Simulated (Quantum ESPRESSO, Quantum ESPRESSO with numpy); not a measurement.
# GaAs: band edges, effective masses and transport, part 2 of 2

How do electrons and holes move in GaAs? Find the band edges, their curvature and the transport coefficients against doping.

Quantum ESPRESSO 7.5; DFT PBEsol, scalar-relativistic, plane waves, GBRV ultrasoft pseudopotentials.

So far. Step 6 (Bands along a path): The path shows a direct gap of 0.44 eV (valence top at Γ, conduction bottom at Γ). Step 9 (Effective masses): The refined gap is 0.442 eV, within a few meV of the value on the ground-state mesh. The valence top is threefold here, which spin–orbit coupling would split.

## (10) Transport from the interpolated bands

The bands are interpolated by star functions and summed on a fine mesh. With rigid bands and one relaxation time τ, the Seebeck coefficient is free of τ and the conductivities scale with it.

This step: DFT PBEsol, scalar-relativistic, plane waves, GBRV ultrasoft pseudopotentials (Quantum ESPRESSO with numpy post-processing).

This step gave:

```
hole density-of-states mass at 300 K     : 1.1 m_e, all valleys
electron density-of-states mass at 300 K : 0.0452 m_e, all valleys; rough where light
gap used                                 : 0.4419 eV
```

Rigid bands, constant relaxation time; rows that the mesh does not resolve are left out; x, y and z agree. Transport, by row:

```
T (K)  doping (cm^-3, + holes)  mu - E_VBM (eV)  S x (uV/K)  sigma/tau x (1/(Ω m s))  kappa_e/tau x (W/(m K s))  S² sigma/tau x (W/(m K² s))  R_H, B along z (cm³/C)  Lorenz number (1e-8 V²/K²)  conductivity mass (m_e)  minority/majority carriers  mean S with tau ~ 1/DOS (uV/K)
  300                 -1.00e21            1.347       -29.6                  1.35e20                    9.99e14                      1.19e11                 -0.0051                        2.46                    0.208                    6.80e-25                            17.7
  300                 -3.00e20            1.128       -42.1                  5.19e19                    3.67e14                      9.19e10                 -0.0179                        2.35                    0.163                    1.10e-20                           -18.8
  300                 -1.00e20            1.007       -69.4                  2.10e19                    1.53e14                      1.01e11                 -0.0586                        2.44                    0.134                    3.50e-18                            22.5
  300                  1.00e17           0.1466       735.9                  7.28e15                    4.60e10                       3.95e9                    82.4                         2.1                    0.387                     2.60e-5                           629.3
  300                  1.00e18           0.0868       538.2                  7.29e16                    4.43e11                      2.11e10                    8.24                        2.02                    0.386                     2.60e-7                           466.3
  300                  3.00e18           0.0578         444                  2.20e17                    1.33e12                      4.33e10                    2.73                        2.02                    0.385                     2.80e-8                           373.1
  300                  1.00e19           0.0247       342.2                  7.39e17                    4.44e12                      8.65e10                   0.808                           2                    0.381                     2.40e-9                           273.6
  300                  3.00e19          -0.0089       252.4                  2.27e18                    1.33e13                      1.45e11                   0.257                        1.96                    0.372                    2.10e-10                           191.3
  300                  1.00e20           -0.056       158.9                  7.95e18                    4.47e13                      2.01e11                  0.0694                        1.87                    0.354                    1.00e-11                           122.7
  300                  3.00e20          -0.1259        79.5                  2.44e19                    1.53e14                      1.54e11                  0.0204                        2.09                    0.347                    2.30e-13                            58.8
  300                  1.00e21           -0.282        36.9                  7.20e19                    5.19e14                      9.80e10                 0.00563                         2.4                    0.392                    1.70e-16                              19
  600                 -1.00e21            1.329       -57.2                  1.32e20                    1.98e15                      4.30e11                -0.00518                         2.5                    0.214                    6.30e-13                            13.1
  600                 -3.00e20            1.115       -82.6                  5.05e19                    7.12e14                      3.45e11                 -0.0181                        2.35                    0.167                    1.30e-10                            -8.5
  600                 -1.00e20           0.9825      -117.3                  2.03e19                    3.22e14                      2.79e11                 -0.0601                        2.65                    0.139                     5.20e-9                            67.8
  600                 -3.00e19           0.8633      -110.3                  8.18e18                    1.77e14                      9.96e10                   -0.22                        3.61                    0.103                     1.70e-7                            38.5
  600                  1.00e17           0.3249        -112                  5.32e16                    9.03e12                       6.67e8                   -45.6                        28.3                        -                        0.42                          -345.9
  600                  1.00e18           0.2335       521.8                  8.57e16                    6.24e12                      2.33e10                    2.39                        12.1                    0.333                       0.013                          -379.4
  600                  3.00e18            0.177       512.6                  2.36e17                    4.36e12                      6.20e10                    2.07                        3.08                    0.359                      0.0014                           -24.9
  600                  1.00e19           0.1136         420                  7.79e17                    8.59e12                      1.37e11                    0.67                        1.84                    0.362                     1.30e-4                           297.4
  600                  3.00e19           0.0534         327                  2.34e18                    2.44e13                      2.51e11                   0.222                        1.73                    0.361                     1.30e-5                           272.5
  600                  1.00e20          -0.0205       225.9                  7.86e18                    8.32e13                      4.01e11                  0.0646                        1.76                    0.359                     9.60e-7                           184.9
  600                  3.00e20          -0.1096       139.2                  2.34e19                    2.70e14                      4.53e11                  0.0203                        1.92                    0.362                     5.70e-8                           104.7
  600                  1.00e21          -0.2735        71.5                  7.13e19                    9.65e14                      3.64e11                 0.00559                        2.25                    0.395                    7.20e-10                            40.7
  900                 -3.00e20            1.089      -121.3                  4.82e19                    1.06e15                      7.10e11                 -0.0186                        2.44                    0.175                     4.80e-7                            22.9
  900                 -1.00e20           0.9422      -158.6                  1.93e19                    4.98e14                      4.84e11                 -0.0622                        2.87                    0.146                     9.50e-6                            51.3
  900                 -3.00e19            0.801      -165.2                  7.56e18                    2.61e14                      2.06e11                  -0.231                        3.83                    0.112                     2.00e-4                            -2.3
  900                 -1.00e19           0.6663      -162.2                  3.36e18                    1.17e14                      8.82e10                  -0.696                        3.86                   0.0843                      0.0033                           -66.4
  900                 -1.00e18           0.4559      -195.7                  6.88e17                    4.90e13                      2.63e10                   -3.97                        7.92                        -                        0.34                          -177.6
  900                 -1.00e17           0.4145      -153.9                  4.88e17                    5.93e13                      1.16e10                   -5.14                        13.5                        -                         0.9                          -210.2
  900                  1.00e17           0.4054        -136                  4.57e17                    6.23e13                       8.45e9                   -5.31                        15.2                        -                         0.9                          -218.3
  900                  1.00e18            0.368       -18.5                  3.71e17                    7.43e13                       1.28e8                    -5.1                        22.3                        -                        0.36                          -251.6
  900                  3.00e18           0.3102       246.1                  3.77e17                    7.48e13                      2.29e10                   -1.87                          22                        -                       0.085                            -292
  900                  1.00e19           0.2221         418                  8.13e17                    4.51e13                      1.42e11                   0.363                        6.16                     0.35                      0.0092                          -242.6
  900                  3.00e19           0.1348       367.9                  2.31e18                    4.73e13                      3.12e11                   0.198                        2.28                    0.367                       0.001                            72.7
  900                  1.00e20            0.032       271.3                  7.62e18                    1.25e14                      5.61e11                  0.0613                        1.82                     0.37                     8.10e-5                           198.5
  900                  3.00e20          -0.0798       183.1                  2.25e19                    3.83e14                      7.54e11                  0.0198                        1.89                    0.376                     6.40e-6                           138.4
  900                  1.00e21          -0.2588       103.5                  7.00e19                    1.34e15                      7.51e11                 0.00548                        2.13                    0.402                     1.90e-7                            64.3
```

Mean of the diagonal. Seebeck coefficient against p-type doping:

```
p-type doping (cm^-3)  300 K (μV/K)  600 K (μV/K)  900 K (μV/K)
               1.0e17           736          -112          -136
               1.0e18           538           522         -18.5
               3.0e18           444           513           246
               1.0e19           342           420           418
               3.0e19           252           327           368
               1.0e20           159           226           271
               3.0e20          79.5           139           183
               1.0e21          36.9          71.5           104
```

Table of density of states by energy, zero at the valence-band maximum; read off at these points:

energy (eV), density of states (states/eV/cell) and a bar:
```
    -1.50       1.35 #############################
    -1.40       1.38 ##############################
    -1.30       1.24 ###########################
    -1.20       1.26 ###########################
    -1.10       1.10 ########################
    -1.00       0.81 ##################
    -0.94       0.83 ##################
    -0.90       0.72 ################
    -0.80       0.61 #############
    -0.70       0.54 ############
    -0.60       0.46 ##########
    -0.50       0.37 ########
    -0.40       0.34 #######
    -0.30       0.28 ######
    -0.20       0.20 ####
    -0.10       0.14 ###
     0.00       0.01 
     0.10       0.00 
     0.20       0.00 
     0.30       0.00 
     0.40       0.00 
     0.50       0.00 
     0.60       0.00 
     0.70       0.00 
     0.80       0.00 
     0.90       0.00 
     1.00       0.06 #
     1.10       0.06 #
     1.20       0.12 ###
     1.30       0.14 ###
     1.40       0.28 ######
     1.50       0.47 ##########
     1.60       0.62 #############
     1.70       0.72 ################
     1.80       0.84 ##################
     1.90       0.92 ####################
     1.92       1.06 #######################
```

The hot, lightly doped rows show conduction by both carriers. Its onset is set by the gap, which a semilocal level does not get right.

Settings: bands on 18×18×18 points, 1247 star functions (5 a point), sums on 108×108×108; no shift of the gap.

The thermal density-of-states mass of electrons, 0.045 mₑ, differs from 0.026 mₑ from the curvature and the valley count: the sum on the mesh is rough for so light a band.

## (11) Results

| Quantity | Value |
| --- | --- |
| gap | 0.442 eV, direct |
| valence-band maximum | Γ |
| conduction-band minimum | Γ |
| electron masses (mₑ) | 0.0262, 0.0262, 0.0262 |
| hole masses along [100], from the top branch down (mₑ) | 0.34, 0.34, 0.026 |
| hole masses along [111], from the top branch down (mₑ) | 0.8, 0.8, 0.024 |
| Seebeck coefficient at 300 K, p-type 1e19 cm⁻³ (x, y, z) | 342, 342, 342 µV/K |

**Reading.** GaAs has a direct gap of 0.44 eV at this level, from Γ to Γ, with conductivity masses of 0.026 mₑ (from the curvature) for electrons and 0.39 mₑ (thermal average) for holes. The conduction valley is nearly isotropic. It turns non-parabolic quickly (2.2 per eV), so the mass rises with filling. The valence top is 3-fold degenerate, so holes have several branches whose masses depend on direction. Spin–orbit coupling, left out here, would split a branch off, which lowers the hole density of states and the p-type Seebeck coefficient. At 1e20 cm⁻³ and 300 K the power factor over τ is larger for holes, by a factor of 2.0; equal relaxation times are assumed, which favours heavy bands. At low doping and high temperature, carriers excited across this gap cut the Seebeck coefficient and raise the Lorenz number. In a two-band k·p picture mₑ/m* = 1 + E_P/E_g, which gives a Kane energy of 16 eV: the mass scales with the gap, so a level that opens the gap makes the electrons heavier. Between 1e17 and 1e18 cm⁻³ the Seebeck coefficient of holes falls by 198 µV/K, the (k/e) ln 10 = 198 µV/K a decade of a non-degenerate gas. Semilocal functionals usually give gaps that are too small, and light masses that are too light along with them. Spin–orbit coupling is left out, which can shift and split bands of the heavier elements.

Computed beside measured:

| quantity | measured | PBEsol GBRV ultrasoft, Quantum ESPRESSO |
| --- | --- | --- |
| band gap (direct gap) (eV) | 1.412 | 0.44 (-0.97 eV) |

Measured values from arxiv:0805.2212 (2008).

**Verdict.** The band gap is off by -0.97 eV: a clear miss. Local and semilocal functionals usually give gaps below the measured ones. Zero-point and thermal motion shift the measured gap.

Measured cost of this study's runs, whether or not they are used above (Quantum ESPRESSO's pw.x, PBEsol, GaAs, 2 atoms, cutoff 45 Ry), all on 8 MPI ranks of Arm Neoverse V2, shared host:

| run | k-mesh | dense mesh | runs | wall time |
| --- | --- | --- | --- | --- |
| SCF | 6×6×6 | – | 1 | 2.4 s |
| cell relaxation | 10×10×10 | – | 1 | 18 s |
| SCF | 10×10×10 | – | 1 | 5.5 s |
| states at fixed density | 18×18×18 | 18×18×18 | 1 | 11 s |
| bands at fixed density | – | – | 4 | 2.4 to 15 s each |

Each time is that of one step. Some steps read the files of earlier runs, which need not all be listed here.

[Launcher and loader lines and one remark on files are left out of these logs.]

[Logs are printed without paths, hosts, clocks, repeated set-up lines and the standing remarks that a program may print on its own settings, such as how far it seeks lower states.]

[Hosts, paths, dates, database ids (printed as entryN), source tags and the programs' standing remarks are cut or masked in the printed files.]
